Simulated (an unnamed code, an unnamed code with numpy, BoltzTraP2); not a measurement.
# Band extrema and thermoelectric coefficients of BaO2, part 2 of 2

Wanted: the gap, valleys, effective masses and constant-relaxation-time transport of BaO2.

unnamed code; DFT LDA, scalar-relativistic, plane waves, PAW.

So far, gap on the ground-state mesh (eV): step 2 (a first look on a coarse mesh) 2.05; step 3 (relaxing cell and atoms, k-mesh 10×10×10, smearing width 0.02 eV) 1.93; step 6 (k-mesh 10×10×10, smearing width 0.01 eV, other band count) 1.93.

**7. Transport from the interpolated bands (continued)**

Table of density of states by energy, zero at the valence-band maximum; read off at these points:

```tsv
energy (eV)	density of states (states/eV/cell)
-1.40	1.10
-1.20	1.46
-1.00	1.75
-0.80	2.02
-0.60	3.07
-0.44	5.70
-0.40	4.66
-0.20	3.83
0.00	0.143
0.20	0
0.40	0
0.60	0
0.80	0
1.00	0
1.20	0
1.40	0
1.60	0
1.80	0
2.00	0.04
2.20	0.085
2.40	0.118
2.60	0.148
2.80	0.177
3.00	0.207
3.20	0.254
3.40	0.932
```

Settings: bands on 16×16×16 points, 2117 star functions (5 a point), sums on 96×96×120; no shift of the gap.

The thermal density-of-states mass of electrons, 0.65 mₑ, agrees with 0.64 mₑ from the curvature and the valley count.

**8. BoltzTraP2**

A public code on the same bands checks the own sums.

This step: DFT LDA, scalar-relativistic, plane waves, PAW; rigid bands, constant relaxation time (BoltzTraP2 26.3.1).

On the command line:

```
$ btp2 -vv -n 2 interpolate -m 10 -e -0.11 -E 0.11 boltztrap.boltztrap
$ btp2 -vv -n 2 integrate interpolation.bt2 200:900:200
```

The job ended after 5.8 s (2 threads of Arm Neoverse V2, shared host; peak memory 0.45 GiB).

Resolved: 1.6 or more steps of the interpolation mesh to the thermal or Fermi wavevector, and some 400 points in the thermal shell; interpolated between the rows of .condtens and .halltens to the stated doping; y agrees with x. Transport, by row, the first 40 of 48 rows:

```tsv
T (K)	doping (cm^-3, + holes)	mu - E_VBM (eV)	S x (uV/K)	S z (uV/K)	sigma/tau x (1/(Ω m s))	sigma/tau z (1/(Ω m s))	kappa_e/tau x (W/(m K s))	kappa_e/tau z (W/(m K s))	R_H xyz, B along z (cm³/C)	resolved by the mesh
200	-1.00e21	2.482	-12.8	-15	6.47e19	1.66e19	2.96e14	7.99e13	-0.00606	yes
200	-3.00e20	2.183	-28.8	-32.2	2.02e19	5.53e18	9.33e13	2.61e13	-0.0204	no
200	-1.00e20	2.053	-58.6	-56.8	6.60e18	1.80e18	3.04e13	8.44e12	-0.0622	no
200	-3.00e19	1.983	-115.6	-115.6	2.02e18	5.76e17	8.57e12	2.31e12	-0.208	no
200	-1.00e19	1.948	-189.7	-197.4	6.87e17	1.88e17	2.70e12	7.10e11	-0.619	no
200	-1.00e18	1.9	-377.7	-388.5	7.03e16	1.85e16	2.57e11	6.72e10	-6.08	no
200	1.00e18	0.0898	665.2	661.9	5.62e15	2.16e16	2.17e10	8.24e10	5.21	yes
200	1.00e19	0.0498	467.3	464.1	5.62e16	2.16e17	2.19e11	8.30e11	0.52	yes
200	3.00e19	0.0301	373.6	370.4	1.69e17	6.47e17	6.61e11	2.50e12	0.173	yes
200	1.00e20	0.007	273.1	270.1	5.64e17	2.15e18	2.24e12	8.47e12	0.0515	yes
200	3.00e20	-0.0186	186.9	184.4	1.70e18	6.44e18	7.05e12	2.64e13	0.0167	yes
200	1.00e21	-0.0606	109	106.7	5.74e18	2.14e19	2.59e13	9.59e13	0.00451	yes
400	-1.00e21	2.481	-26.1	-24.9	6.30e19	1.65e19	6.05e14	1.60e14	-0.00622	yes
400	-3.00e20	2.179	-57.4	-58.5	1.98e19	5.48e18	1.81e14	4.92e13	-0.0207	yes
400	-1.00e20	2.046	-110.3	-108.8	6.59e18	1.81e18	5.67e13	1.58e13	-0.0624	yes
400	-3.00e19	1.965	-189.9	-188.2	2.00e18	5.57e17	1.60e13	4.38e12	-0.208	yes
400	-1.00e19	1.915	-276	-276.3	6.72e17	1.87e17	5.20e12	1.40e12	-0.623	yes
400	-1.00e18	1.831	-470.3	-471.9	6.76e16	1.86e16	5.11e11	1.36e11	-6.21	yes
400	1.00e18	0.2163	769	764.9	5.75e15	2.14e16	5.01e10	1.82e11	4.2	yes
400	1.00e19	0.1367	571.1	566.9	5.75e16	2.14e17	5.08e11	1.83e12	0.419	yes
400	3.00e19	0.0984	476.9	472.7	1.72e17	6.43e17	1.53e12	5.51e12	0.139	yes
400	1.00e20	0.0553	374.6	370.4	5.76e17	2.14e18	5.13e12	1.85e13	0.0413	yes
400	3.00e20	0.0131	283.9	279.8	1.73e18	6.43e18	1.57e13	5.62e13	0.0133	yes
400	1.00e21	-0.0428	193.6	189.5	5.82e18	2.14e19	5.46e13	1.94e14	0.00356	yes
600	-1.00e21	2.478	-39.6	-37.2	6.28e19	1.65e19	9.02e14	2.36e14	-0.00624	yes
600	-3.00e20	2.174	-83	-82.7	1.97e19	5.43e18	2.58e14	6.96e13	-0.0208	yes
600	-1.00e20	2.032	-149.5	-148.8	6.59e18	1.81e18	8.05e13	2.23e13	-0.0624	yes
600	-3.00e19	1.937	-239.1	-237.8	1.99e18	5.50e17	2.32e13	6.39e12	-0.208	yes
600	-1.00e19	1.871	-329.1	-328.2	6.66e17	1.84e17	7.61e12	2.08e12	-0.623	yes
600	-1.00e18	1.747	-525.2	-524.7	6.67e16	1.84e16	7.54e11	2.06e11	-6.23	yes
600	1.00e18	0.3594	839.2	830.9	5.88e15	2.13e16	8.00e10	2.63e11	3.05	yes
600	1.00e19	0.2402	641.3	632.7	5.88e16	2.13e17	8.11e11	2.65e12	0.305	yes
600	3.00e19	0.1831	546.9	538.3	1.76e17	6.40e17	2.44e12	7.96e12	0.101	yes
600	1.00e20	0.1197	444	435.4	5.88e17	2.13e18	8.14e12	2.66e13	0.03	yes
600	3.00e20	0.0598	351.7	343	1.77e18	6.39e18	2.45e13	7.97e13	0.00968	yes
600	1.00e21	-0.0129	255.8	246.6	5.93e18	2.13e19	8.26e13	2.65e14	0.00258	yes
800	-1.00e21	2.473	-52.8	-49.5	6.27e19	1.64e19	1.18e15	3.08e14	-0.00624	yes
800	-3.00e20	2.165	-106.1	-104.6	1.96e19	5.38e18	3.32e14	8.85e13	-0.0208	yes
800	-1.00e20	2.013	-180.3	-179.4	6.58e18	1.81e18	1.04e14	2.82e13	-0.0624	yes
800	-3.00e19	1.902	-274.8	-273.7	1.98e18	5.46e17	3.02e13	8.23e12	-0.208	yes
```

Where its mesh resolves the carriers it lies within 1 µV/K of the own sums, in the mean over directions.

**9. Summary of results**

| Quantity | Value |
| --- | --- |
| gap | 1.933 eV, direct |
| valence-band maximum | M |
| conduction-band minimum | M |
| electron masses (mₑ) | 0.418, 0.418, 1.5 |
| hole masses along [100], from the top branch down (mₑ) | 7.36, 5.8 |
| hole masses along [001], from the top branch down (mₑ) | 1.29, 1.29 |
| Seebeck coefficient at 300 K, n-type 1e19 cm⁻³ (x, y, z) | -240, -240, -240 µV/K |
| Seebeck coefficient at 300 K, p-type 1e19 cm⁻³ (x, y, z) | 526, 526, 522 µV/K |

In words: BaO2 has a direct gap of 1.93 eV at this level, from M to M, with conductivity masses of 0.55 mₑ (from the curvature) for electrons and 2.6 mₑ (thermal average) for holes. The conduction valley is strongly anisotropic: its heaviest mass is 3.6 times its lightest. The valence top is 2-fold degenerate, so holes have several branches whose masses depend on direction. At 1e20 cm⁻³ and 300 K the power factor over τ is larger for holes, by a factor of 3.2; equal relaxation times are assumed, which favours heavy bands. BoltzTraP2 and the finer own interpolation differ by 0 µV/K in the median over 12 shared points, 0 at most. Between 1e17 and 1e18 cm⁻³ the Seebeck coefficient of holes falls by 198 µV/K, the (k/e) ln 10 = 198 µV/K a decade of a non-degenerate gas. Semilocal functionals usually give gaps that are too small, and light masses that are too light along with them. Spin–orbit coupling is left out, which can shift and split bands of the heavier elements. Heavy hole masses rest on level differences of a few meV, which the changing plane-wave count disturbs at this cutoff; they can be off by a quarter.

[Launcher and loader lines and one remark on files are left out of these logs.]

[Logs are printed without paths, hosts, clocks, repeated set-up lines and the standing remarks that a program may print on its own settings, such as how far it seeks lower states.]

[Hosts, paths, dates, database ids (printed as entryN), source tags and the programs' standing remarks are cut or masked in the printed files.]
